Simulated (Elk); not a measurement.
## RbBr (Pm-3m): optical spectra by all-electron TDDFT kernels and BSE

Can a cheap TDDFT kernel stand in for the Bethe-Salpeter equation in RbBr (Pm-3m)?

Method: LDA with a scissors shift, linear response and BSE, all-electron APW+lo, in Elk 11.2.3 (patched build).

### Step 1. The starting structure

The structure is cubic, space group Pm-3m (No. 221). The conventional cell has a = 4.126 Å, b = 4.126 Å, c = 4.126 Å, α = 90.00°, β = 90.00°, γ = 90.00°. Nearest to Rb lie 8 Br at 3.57 Å. Br has 8 Rb at 3.57 Å nearest. Farther neighbours and most contacts between anions are not listed.

The cell and positions are those that the Materials Project relaxed with its own functionals (PBE, PBE+U or r2SCAN), kept fixed. This is not the form that RbBr usually takes at ambient conditions.

### Step 2. Ground state

elk.in

```
tasks
  0

xctype
  3

rgkmax
  8.5

gmaxvr
  18.0

lmaxapw
  10

lmaxo
  8

nxlo
  2

lorbcnd
  .true.

autolinengy
  .true.

tshift
  .false.

ngridk
  6 6 6

swidth
  0.0005

maxscl
  80

sppath
  './'

avec
  7.7971560660 0.0000000000 0.0000000000
  0.0000000000 7.7971560660 0.0000000000
  0.0000000000 0.0000000000 7.7971560660

atoms
  2
  'Rb.in'
  1
  0.0000000000 0.0000000000 0.0000000000
  'Br.in'
  1
  0.5000000000 0.5000000000 0.5000000000
```

Started as:

```console
$ OMP_NUM_THREADS=4 elk > log
```

Numbers of over 12 decimals in the logs are rounded to 6 here.

Output:

```text
┌─────────────────────────┐
│ Elk code version 11.2.3 │
└─────────────────────────┘

All units are atomic (Hartree, Bohr, etc.)

┌─────────────────────────────────────────────────┐
│ Ground-state run starting from atomic densities │
└─────────────────────────────────────────────────┘

Lattice vectors :
   7.797156066       0.000000000       0.000000000
   0.000000000       7.797156066       0.000000000
   0.000000000       0.000000000       7.797156066

Reciprocal lattice vectors :
  0.8058303892       0.000000000       0.000000000
   0.000000000      0.8058303892       0.000000000
   0.000000000       0.000000000      0.8058303892

Unit cell volume      :    474.0331144
Brillouin zone volume :   0.5232761297

Muffin-tin inner radius fraction :   0.1000000000E-01

Nuclei treated as point charges

Species : 1 (Rb)
 parameters loaded from : Rb.in
 name : rubidium
 nuclear charge    :   -37.00000000
 electronic charge :    37.00000000
 atomic mass :    155798.2686
 muffin-tin radius :    2.600000000
 number of radial points in muffin-tin :    597
 inner part over the whole radius :   0.9947532429E-02
 number on inner part of muffin-tin    :    424
 approximate nuclear radius :   0.7999050501E-04
 number of mesh points to nuclear radius :    207
 atomic positions (lattice), magnetic fields (Cartesian) :
  1 :   0.00000000  0.00000000  0.00000000    0.00000000  0.00000000  0.00000000

Species : 2 (Br)
 parameters loaded from : Br.in
 name : bromine
 nuclear charge    :   -35.00000000
 electronic charge :    35.00000000
 atomic mass :    145656.0816
 muffin-tin radius :    2.400000000
 number of radial points in muffin-tin :    497
 inner part over the whole radius :   0.9934012010E-02
 number on inner part of muffin-tin    :    352
 approximate nuclear radius :   0.7858070945E-04
 number of mesh points to nuclear radius :    172
 atomic positions (lattice), magnetic fields (Cartesian) :
  1 :   0.50000000  0.50000000  0.50000000    0.00000000  0.00000000  0.00000000

Total number of atoms per unit cell :    2
Total muffin-tin volume :    131.5280124
 ratio of muffin-tin to unit cell volume :   0.2774658741

Spin treatment :
 spin-unpolarised

Number of Bravais lattice symmetries :   48
Number of crystal symmetries         :   48
Crystal has inversion symmetry
Real symmetric eigensolver will be used

k-point grid :      6     6     6
k-point offset :    0.000000000       0.000000000       0.000000000
k-point set is reduced with full crystal symmetry group
Total number of k-points :       20

Muffin-tin radius times maximum |G+k| :    8.500000000
 using average radius
Maximum |G+k| for APW functions       :    3.400000000
Maximum (1/2)|G+k|²                   :    5.780000000
Maximum |G| for potential and density :    18.00000000
Constant for pseudocharge density :   12
 order of it for each species :   19  19
[...]
└─────────────────┘

Energies :
 Fermi                       :    -0.86527904926510E-01
 sum of occupied eigenvalues :     -3267.2130263981
 electron kinetic            :      5729.7822742897
 core electron kinetic       :      5453.8307696652
 Coulomb                     :     -11125.279309449
 Coulomb potential           :     -8741.8869873614
 nuclear-nuclear             :     -605.15422188964
 electron-nuclear            :     -12306.597062233
 Hartree                     :      1786.4719746735
 Madelung                    :     -6754.3358157686
 xc potential                :     -255.10831332635
 exchange                    :     -179.76357465780
 correlation                 :     -6.556611
 electron entropic           :    -0.10453966182501E-11
 total energy                :     -5581.8172209740

Difference between fixed linearisation and Fermi energies (dlefe) :  -0.1620746261

Density of states at Fermi energy :   0.1999724310E-06
 (states/Hartree/unit cell)

Estimated indirect band gap :   0.1623733089
 from k-point 10 to k-point 1
Estimated direct band gap   :   0.1666162660
 at k-point 1

Charges :
 core                        :    46.00000000
 valence                     :    26.00000000
 interstitial                :    3.011939213
 muffin-tins (core leakage)
  species : 1 (Rb)
   atom 1                    :    35.32833663     (  0.8971608528E-04)
  species : 2 (Br)
   atom 1                    :    33.65972416     (  0.1725434938E-04)
 total in muffin-tins        :    68.98806079
 total calculated charge     :    71.99990293
 total charge                :    72.00000000
 error                       :   0.9707266645E-04

[... loops left out ...]

┌──────────────────┐
│ Loop number : 15 │
└──────────────────┘

Energies :
 Fermi                       :     0.46610098607796E-01
 sum of occupied eigenvalues :     -3259.6539887304
 electron kinetic            :      5729.9050320607
 core electron kinetic       :      5454.0209146000
 Coulomb                     :     -11125.064604535
 Coulomb potential           :     -8742.7478667818
 nuclear-nuclear             :     -605.15422188964
 electron-nuclear            :     -12305.335623524
 Hartree                     :      1785.4252408786
 Madelung                    :     -6753.6906711445
 xc potential                :     -246.81115400928
 exchange                    :     -179.71945259590
 correlation                 :     -6.554052
 electron entropic           :    -0.10336864852498E-11
 total energy                :     -5581.4330772834

Difference between fixed linearisation and Fermi energies (dlefe) :  -0.1917647852

Density of states at Fermi energy :   0.1999717251E-06
 (states/Hartree/unit cell)

Estimated indirect band gap :   0.1350431030
 from k-point 10 to k-point 1
Estimated direct band gap   :   0.1408297375
 at k-point 1

Charges :
 core                        :    46.00000000
 valence                     :    26.00000000
 interstitial                :    3.128453300
 muffin-tins (core leakage)
  species : 1 (Rb)
   atom 1                    :    35.38004936     (  0.8741788741E-04)
  species : 2 (Br)
   atom 1                    :    33.49149734     (  0.1714274919E-04)
 total in muffin-tins        :    68.87154670
 total calculated charge     :    71.99990541
 total charge                :    72.00000000
 error                       :   0.9458913914E-04

┌──────────────────────────────┐
│ Self-consistent loop stopped │
└──────────────────────────────┘

Wrote STATE.OUT
```

Elapsed: 10 s, on 4 threads of Arm Neoverse V1, shared host; peak memory 0.19 GiB.

Gap 3.67 eV, least direct gap 3.83 eV on this mesh.

### Step 3. TB09 potential

The TB09 potential is fitted to give wider gaps than a GGA at the cost of a density functional; the difference of the two least direct gaps sets the scissors shift.

elk.in: that of step 2 with these lines changed.

```diff
@@ -4,3 +4,3 @@
 xctype
-  3
+  100 208 12
 
@@ -18,9 +18,3 @@
 
-nxlo
-  2
-
 lorbcnd
-  .true.
-
-autolinengy
   .true.
@@ -37,3 +31,12 @@
 maxscl
-  80
+  35
+
+mixtype
+  3
+
+epspot
+  1.e-5
+
+epsengy
+  1.0
```

Started as:

```console
$ OMP_NUM_THREADS=4 elk > log
```

Output:

```text
┌─────────────────────────┐
│ Elk code version 11.2.3 │
└─────────────────────────┘

All units are atomic (Hartree, Bohr, etc.)

┌─────────────────────────────────────────────────┐
│ Ground-state run starting from atomic densities │
└─────────────────────────────────────────────────┘

Lattice vectors :
   7.797156066       0.000000000       0.000000000
   0.000000000       7.797156066       0.000000000
   0.000000000       0.000000000       7.797156066

Reciprocal lattice vectors :
  0.8058303892       0.000000000       0.000000000
[...]
valence                     :    26.00000000
 interstitial                :    2.857109808
 muffin-tins (core leakage)
  species : 1 (Rb)
   atom 1                    :    35.47442343     (  0.8625818829E-04)
  species : 2 (Br)
   atom 1                    :    33.66846676     (  0.2081666700E-04)
 total in muffin-tins        :    69.14289019
 total calculated charge     :    71.99990395
 total charge                :    72.00000000
 error                       :   0.9604998098E-04

Tran-Blaha '09 constant c :    1.337974272

┌──────────────────────────────┐
│ Self-consistent loop stopped │
└──────────────────────────────┘

Wrote STATE.OUT
[key lines of the parts left out:]
total energy                :     -5394.6513138792
```

Wall time 55 s (4 threads); peak memory 0.24 GiB.

Gap 6.30 eV, least direct gap 6.42 eV on this mesh. The potential's own target was not met, but the gap had settled. The shift taken is 2.588 eV.

### Step 4. Shifted mesh for spectra

Spectra converge faster on a mesh shifted off the symmetry points, so the states are solved again there.

elk.in: that of step 3 with these lines changed.

```diff
@@ -4,3 +4,3 @@
 xctype
-  100 208 12
+  3
 
@@ -18,3 +18,9 @@
 
+nxlo
+  2
+
 lorbcnd
+  .true.
+
+autolinengy
   .true.
@@ -25,3 +31,3 @@
 ngridk
-  6 6 6
+  4 4 4
 
@@ -31,12 +37,9 @@
 maxscl
-  35
+  80
 
-mixtype
-  3
+vkloff
+  0.05 0.15 0.25
 
-epspot
-  1.e-5
-
-epsengy
-  1.0
+nempty
+  10
```

Started as:

```console
$ OMP_NUM_THREADS=4 elk > log
```

Output:

```text
┌─────────────────────────┐
│ Elk code version 11.2.3 │
└─────────────────────────┘

All units are atomic (Hartree, Bohr, etc.)

┌─────────────────────────────────────────────────┐
│ Ground-state run starting from atomic densities │
└─────────────────────────────────────────────────┘

Lattice vectors :
   7.797156066       0.000000000       0.000000000
   0.000000000       7.797156066       0.000000000
   0.000000000       0.000000000       7.797156066

Reciprocal lattice vectors :
  0.8058303892       0.000000000       0.000000000
[...]
Charges :
 core                        :    46.00000000
 valence                     :    26.00000000
 interstitial                :    3.128052583
 muffin-tins (core leakage)
  species : 1 (Rb)
   atom 1                    :    35.38002072     (  0.8741702123E-04)
  species : 2 (Br)
   atom 1                    :    33.49192669     (  0.1714381501E-04)
 total in muffin-tins        :    68.87194742
 total calculated charge     :    71.99990579
 total charge                :    72.00000000
 error                       :   0.9421026373E-04

┌──────────────────────────────┐
│ Self-consistent loop stopped │
└──────────────────────────────┘

Wrote STATE.OUT
[key lines of the parts left out:]
total energy                :     -5581.4330229038
```

Run time: 25 s. Hardware: 4 threads; peak memory 0.21 GiB; 90 s of CPU time.

Gap 3.84 eV, least direct gap 3.99 eV on this mesh.

### Step 5. Independent particles

The simplest spectrum: a sum over transitions, no local fields.

elk.in: that of step 4 with these lines changed.

```diff
@@ -1,3 +1,4 @@
 tasks
-  0
+  120
+  121
 
@@ -33,8 +34,2 @@
 
-swidth
-  0.0005
-
-maxscl
-  80
-
 vkloff
@@ -44,2 +39,20 @@
   10
+
+swidth
+  0.00551
+
+scissor
+  0.09512
+
+gmaxrf
+  2.5
+
+wplot
+  308 100 0
+  0.0 0.5667
+
+optcomp
+  1 1
+  2 2
+  3 3
```

Started as:

```console
$ OMP_NUM_THREADS=4 elk > log
```

Output:

```text
┌─────────────────────────────────┐
│ Elk code version 11.2.3 started │
└─────────────────────────────────┘

┌────────────────────┐
│ Current task : 120 │
└────────────────────┘

Info(genpmat): 1 of 64 k-points
Info(genpmat): 2 of 64 k-points
[... further progress lines ...]

Info(writepmat):
 momentum matrix elements written to file PMAT.OUT

┌────────────────────┐
│ Current task : 121 │
└────────────────────┘
Info(dielectric): 1 of 64 k-points
Info(dielectric): 3 of 64 k-points
[... further progress lines ...]

Info(dielectric):
 dielectric tensor written to EPSILON_ij.OUT
 optical conductivity written to SIGMA_ij.OUT
 for components
  i = 1, j = 1
  i = 2, j = 2
  i = 3, j = 3

┌──────────────────┐
│ Elk code stopped │
└──────────────────┘
```

Elapsed: 1.8 s, on 4 threads; peak memory 0.15 GiB; 6.1 s of CPU time.

ε(0) = 2.78, tallest peak 5.22 at 9.11 eV.

### Step 6. RPA with local fields

Local fields come in through the Hartree kernel.

elk.in: that of step 5 with these lines changed.

```diff
@@ -1,4 +1,3 @@
 tasks
-  120
-  121
+  320
 
@@ -47,3 +46,3 @@
 gmaxrf
-  2.5
+  1.5
 
@@ -57,2 +56,5 @@
   3 3
+
+fxctype
+  1
```

Started as:

```console
$ OMP_NUM_THREADS=4 elk > log
```

Output:

```text
┌─────────────────────────────────┐
│ Elk code version 11.2.3 started │
└─────────────────────────────────┘

┌────────────────────┐
│ Current task : 320 │
└────────────────────┘
Info(tddftlr): 1 of 64 k-points
Info(tddftlr): 2 of 64 k-points
[... further progress lines ...]

Info(tddftlr):
 Dielectric tensor written to EPSILON_TDDFT_ij.OUT
 Inverse written to EPSINV_TDDFT_ij.OUT
 Macroscopic part written to EPSM_TDDFT_ij.OUT
 for components
  i = 1, j = 1
  i = 2, j = 2
  i = 3, j = 3

 Faraday angle parameters Δδ and Δβ written to FARADAY.OUT
 MOKE Kerr angle written to KERR_TDDFT.OUT
 Magnetic linear dichroism (MLD) spectrum written to MLD.OUT

 Note that the q-vector is zero and therefore the head of the
 tensor is a 3 × 3 matrix and the wings are 3 × ngrf matrices

┌──────────────────┐
│ Elk code stopped │
└──────────────────┘
```

Wall time 7.8 s (4 threads); peak memory 0.16 GiB.

ε(0) = 2.45, tallest peak 3.67 at 9.16 eV.

### Step 7. Bootstrap kernel

The bootstrap kernel is long-ranged and tied to the screening, and can bind an exciton.

elk.in: that of step 6 with these lines changed.

```diff
@@ -58,3 +58,3 @@
 fxctype
-  1
+  210
```

Started as:

```console
$ OMP_NUM_THREADS=4 elk > log
```

Output:

```text
┌─────────────────────────────────┐
│ Elk code version 11.2.3 started │
└─────────────────────────────────┘

┌────────────────────┐
│ Current task : 320 │
└────────────────────┘
Info(tddftlr): 1 of 64 k-points
Info(tddftlr): 2 of 64 k-points
[... further progress lines ...]
Info(tddftlr): done 10 bootstrap iterations
 head of matrix v⁻¹⸍² f_xc v⁻¹⸍² :   0.2626295457
  multiplied by -4π gives α :   -3.300300205

Info(tddftlr):
 Dielectric tensor written to EPSILON_TDDFT_ij.OUT
 Inverse written to EPSINV_TDDFT_ij.OUT
 Macroscopic part written to EPSM_TDDFT_ij.OUT
 for components
  i = 1, j = 1
  i = 2, j = 2
  i = 3, j = 3

 Faraday angle parameters Δδ and Δβ written to FARADAY.OUT
 MOKE Kerr angle written to KERR_TDDFT.OUT
 Magnetic linear dichroism (MLD) spectrum written to MLD.OUT

 Note that the q-vector is zero and therefore the head of the
 tensor is a 3 × 3 matrix and the wings are 3 × ngrf matrices

┌──────────────────┐
│ Elk code stopped │
└──────────────────┘
```

It took 8.1 s on 4 threads; peak memory 0.16 GiB; 29 s of CPU time.

ε(0) = 2.89, tallest peak 5.95 at 8.26 eV.

### Step 8. Adiabatic LDA kernel

A local kernel lacks the 1/q² term that binds excitons in a solid.

elk.in: that of step 7 with these lines changed.

```diff
@@ -58,3 +58,3 @@
 fxctype
-  210
+  3
```

Started as:

```console
$ OMP_NUM_THREADS=4 elk > log
```

Output:

```text
┌─────────────────────────────────┐
│ Elk code version 11.2.3 started │
└─────────────────────────────────┘

┌────────────────────┐
│ Current task : 320 │
└────────────────────┘
Info(tddftlr): 1 of 64 k-points
Info(tddftlr): 2 of 64 k-points
[... further progress lines ...]

Info(tddftlr):
 Dielectric tensor written to EPSILON_TDDFT_ij.OUT
 Inverse written to EPSINV_TDDFT_ij.OUT
 Macroscopic part written to EPSM_TDDFT_ij.OUT
 for components
  i = 1, j = 1
  i = 2, j = 2
  i = 3, j = 3

 Faraday angle parameters Δδ and Δβ written to FARADAY.OUT
 MOKE Kerr angle written to KERR_TDDFT.OUT
 Magnetic linear dichroism (MLD) spectrum written to MLD.OUT

 Note that the q-vector is zero and therefore the head of the
 tensor is a 3 × 3 matrix and the wings are 3 × ngrf matrices

┌──────────────────┐
│ Elk code stopped │
└──────────────────┘
```

Elapsed: 11 s, on 4 threads; peak memory 0.16 GiB.

ε(0) = 2.58, tallest peak 4.16 at 9.16 eV.

### Step 9. Inverse dielectric matrix

The static inverse dielectric matrix screens the electron-hole attraction in the next steps.

elk.in: that of step 8 with these lines changed.

```diff
@@ -1,3 +1,3 @@
 tasks
-  320
+  180
 
@@ -46,3 +46,3 @@
 gmaxrf
-  1.5
+  2.5
 
@@ -56,5 +56,2 @@
   3 3
-
-fxctype
-  3
```

Started as:

```console
$ OMP_NUM_THREADS=4 elk > log
```

Output:

```text
┌─────────────────────────────────┐
│ Elk code version 11.2.3 started │
└─────────────────────────────────┘

┌────────────────────┐
│ Current task : 180 │
└────────────────────┘

Info(epsinv): 1 of 10 q-points
Info(epsinv): 2 of 10 q-points
[... further progress lines ...]

Info(writeepsinv):
 inverse RPA dielectric function, ϵ⁻¹(G,G',q,w), written to EPSINV.OUT

┌──────────────────┐
│ Elk code stopped │
└──────────────────┘
```

It took 2.4 min on 4 threads; peak memory 0.17 GiB; 9.3 min of CPU time.

### Step 10. BSE

Light makes an electron and a hole together. The Bethe-Salpeter equation adds their screened attraction and their exchange, in a window of bands around the gap.

elk.in: that of step 9 with these lines changed.

```diff
@@ -1,3 +1,5 @@
 tasks
-  180
+  185
+  186
+  187
 
@@ -57,2 +59,8 @@
 
+nvbse
+  3
+
+ncbse
+  3
+
 sppath
```

Started as:

```console
$ OMP_NUM_THREADS=4 elk > log
```

Output:

```text
┌─────────────────────────────────┐
│ Elk code version 11.2.3 started │
└─────────────────────────────────┘

┌────────────────────┐
│ Current task : 185 │
└────────────────────┘

Info(writehmlbse): setting up BSE Hamiltonian matrix
Info(hmlxbse): 1 of 64 k-points
Info(hmlxbse): 2 of 64 k-points
[... further progress lines ...]

Info(writehmlbse): BSE Hamiltonian matrix written to HMLBSE.OUT

┌────────────────────┐
│ Current task : 186 │
└────────────────────┘
Info(writeevbse): diagonalising the BSE Hamiltonian matrix

Info(writeevbse):
 BSE eigenvectors and eigenvalues written to EVBSE.OUT
 BSE eigenvalues written to EIGVAL_BSE.OUT

┌────────────────────┐
│ Current task : 187 │
└────────────────────┘

Info(dielectric_bse):
 dielectric tensor written to EPSILON_BSE_ij.OUT
 for components
  i = 1, j = 1
  i = 2, j = 2
  i = 3, j = 3

┌──────────────────┐
│ Elk code stopped │
└──────────────────┘
```

Wall time 58 s (4 threads); peak memory 0.17 GiB; 4.2 min of CPU time.

ε(0) = 2.18, tallest peak 5.50 at 7.76 eV; lowest state 5.584 eV.

The ε₂, BSE has structure finer than the step of the table below, so its rows give means over 0.5 eV, whole bins alone (the curve runs from 0 to 15.4 eV). Peaks (eV: height): 5.61: 4.16, 7.01: 3.98, 7.76: 5.50.

Broadening 0.15 eV; scissors 2.59 eV from TB09; shifted mesh; transition window only; mean of xx, yy and zz. Limits: finite bands, cutoff and mesh; coarse k mesh; exciton not shown settled in the k mesh. ε₂, BSE against photon energy; means over each step:

```
photon energy (eV)  ε₂, BSE
               0.5  0.00366
               1.0  0.00758
               1.5   0.0121
               2.0   0.0176
               2.5   0.0248
               3.0   0.0350
               3.5   0.0510
               4.0   0.0792
               4.5    0.142
               5.0    0.380
               5.5     2.56
               6.0     1.74
               6.5     3.57
               7.0     3.53
               7.5     3.50
               8.0     3.08
               8.5     1.97
               9.0     1.77
               9.5     1.81
              10.0    0.907
              10.5    0.716
              11.0    0.359
              11.5    0.122
              12.0   0.0546
              12.5   0.0365
              13.0   0.0271
              13.5   0.0212
              14.0   0.0171
              14.5   0.0141
              15.0   0.0119
```

(Continued in part 2 of 2.)

[Paths, hosts, dates, memory and timing lines, banners, echoed tables and standing remarks are left out of the program output.]

[Logs are printed without paths, hosts, clocks, repeated set-up lines and the standing remarks that a program may print on its own settings, such as how far it seeks lower states.]

[Runs of the session that timed out or met a known fault of the program may be left out.]

[Hosts, paths, dates, database ids (printed as entryN), source tags and the programs' standing remarks are cut or masked in the printed files.]
